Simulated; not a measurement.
# PbS (Galena, Fm-3m): modes against uniaxial strain along [001], part 2 of 2

Wanted: the shifts of the zone-centre modes of PbS (Galena, Fm-3m) with strain.

DFT PBE, scalar-relativistic, plane waves, PAW; PAW set soft_1.

So far, highest optical mode at the zone centre (no LO-TO term) (cm⁻¹): step 4 (zone-centre response at rest) 43.1; step 6 (strain 4 %) 44.3.

The database entry behind the starting cell differs from later determinations by our own check (about 0.1 % short), so it need not match the best structure at ambient conditions.

In doubt: the program warns that the response may not be converged on this k-mesh (step 8), which bears on the force constants and all frequencies.

## 8. Modes of this member: uniaxial strain of -4 % along [001] (continued)

Transverse modes. Infrared lines, with heights relative to the strongest:

```
position (cm⁻¹)  label  relative intensity
             24     Eu                 100
            117    A2u                  72
```

Without the LO-TO term the lowest optical mode is real, 24.4 cm⁻¹, and the highest lies at 117.2 cm⁻¹.

The log warns of the k mesh: “the force constants stand on the 16×16×16 k-mesh, whose period is 12.77 times the interband length at k = (0.0000, 0.0000, -0.5000), direct gap 0.337 eV, under 14: take them and everything formed from them as unconverged”. So the frequencies of this run count as unconverged too.

## 9. The series together

The members are set side by side, also those not shown above.

Stress is positive in compression; energies are extrapolated to zero smearing, and E0 is that at rest; the axis is the direction of the strain; imaginary frequencies occur in the series; the edges not held and the atoms are relaxed in each cell. State of the crystal along the series:

```
strain (%)  stress along the axis (GPa)  free strain along [100] (%)  free strain along [010] (%)  E - E0 (meV/atom)  gap on mesh (eV)  ε∞ along the axis  ε∞ across the axis, mean  ε0 along the axis  ε0 across the axis, mean  largest Born charge in size, a third of the trace (e)  top mode with the field, highest of q along x, y and z (cm⁻¹)
        -4                         6.26                       0.4964                       0.4964              19.61            0.3367              18.33                     16.48              78.73                     982.9                                                  4.406                                                          242.8
        -3                        4.402                       0.3677                       0.3677              10.54             0.391              17.53                     16.17              92.74                     568.6                                                  4.407                                                          233.3
        -2                        2.751                       0.2423                       0.2423              4.476            0.4358              16.85                     15.96              117.5                     441.2                                                  4.406                                                          223.9
        -1                        1.289                       0.1198                       0.1198              1.069             0.472              16.28                     15.84              170.5                     384.1                                                  4.403                                                          214.3
         0                     -8.43e-4                            0                            0                  0            0.5005              15.76                     15.76              356.1                     356.1                                                  4.398                                                          204.8
         1                       -1.132                       -0.118                       -0.118             0.9792             0.522              15.29                     15.72                  -                         -                                                  4.395                                                          207.2
         2                        -2.12                      -0.2339                      -0.2339              3.741            0.5374              14.86                     15.69                  -                         -                                                  4.392                                                          209.2
         3                       -2.976                      -0.3481                      -0.3481              8.046            0.5474              14.45                     15.69                  -                         -                                                  4.389                                                          210.9
         4                       -3.714                      -0.4606                      -0.4606              13.68            0.5529              14.06                      15.7                  -                         -                                                  4.387                                                          212.3
```

Without the LO-TO term; optical modes are counted from below at rest and tracked from member to member by their patterns, and modes that stay within 0.3 cm⁻¹ of each other stand once; labels, where given, are those at rest; imaginary frequencies occur in the series; the edges not held and the atoms are relaxed in each cell. Optical modes along the series:

```
strain (%)  optical mode 1 T1u, singlet (cm⁻¹)  optical mode 2 T1u, doublet (cm⁻¹)
        -4                               117.2                               24.38
        -3                               101.5                               32.71
        -2                               84.78                               37.75
        -1                               66.21                               41.02
         0                               43.09                               43.09
         1                              -20.37                               44.31
         2                              -49.54                               44.85
         3                              -65.43                               44.81
         4                              -76.91                               44.29
```

Value and slope at zero strain of a cubic (a lower polynomial where under five rows exist) through the rows within 2 % of rest. Slopes at rest:

```
                       mode  frequency (cm⁻¹)  shift per percent of strain (cm⁻¹)  shift per GPa of compressive stress (cm⁻¹)
optical mode 2 T1u, doublet              43.1                                 1.6                                       -1.33
```

## 10. What came out

| Quantity | Value |
| --- | --- |
| members | 9 |
| highest optical mode at the zone centre (no LO-TO term), at rest | 43.09 cm⁻¹ |
| Young’s modulus along [001] | 121 GPa |
| optical mode 2 T1u, doublet, shift per percent | 1.60 cm⁻¹ |

In words: The stress changes by 1.21 GPa for each percent, a Young’s modulus of 121 GPa along [001]. For each percent the free edge responds with -0.12 %. The strain lowers the symmetry: the level at 43.1 cm⁻¹ splits, into 117.2 and 24.4 cm⁻¹ at -4 %. Within 2 % of rest optical mode 2 T1u, doublet bends away from a straight line, so a single slope holds only near rest. A mode is imaginary at strain (%) 1, 2, 3 and 4, where this structure is not a minimum. With the field response the log warns that the k mesh is coarse for the force constants too, so the frequencies are to be taken as unconverged. These are harmonic frequencies at zero temperature: anharmonic shifts, linewidths and thermal expansion are left out. Spin-orbit coupling is left out, which can matter for the heavy elements here. Only the zone centre was solved, so an instability at another wavevector cannot show here.

Measured cost of this study's runs, whether or not they are used above (PBE, PbS, 2 atoms, k-mesh 16×16×16, cutoff 420 eV), all on 4 threads of Intel Xeon at 2.50GHz (Skylake/Cascade Lake), shared host:

| run | runs | wall time |
| --- | --- | --- |
| cell relaxation | 6 | 28 to 41 s each |
| DFPT phonons | 7 | 7.2 to 8.7 min each |

[Logs are printed without paths, hosts, clocks, repeated set-up lines and the standing remarks that a program may print on its own settings, such as how far it seeks lower states.]

[Hosts, paths, dates, database ids (printed as entryN), source tags and the programs' standing remarks are cut or masked in the printed files.]
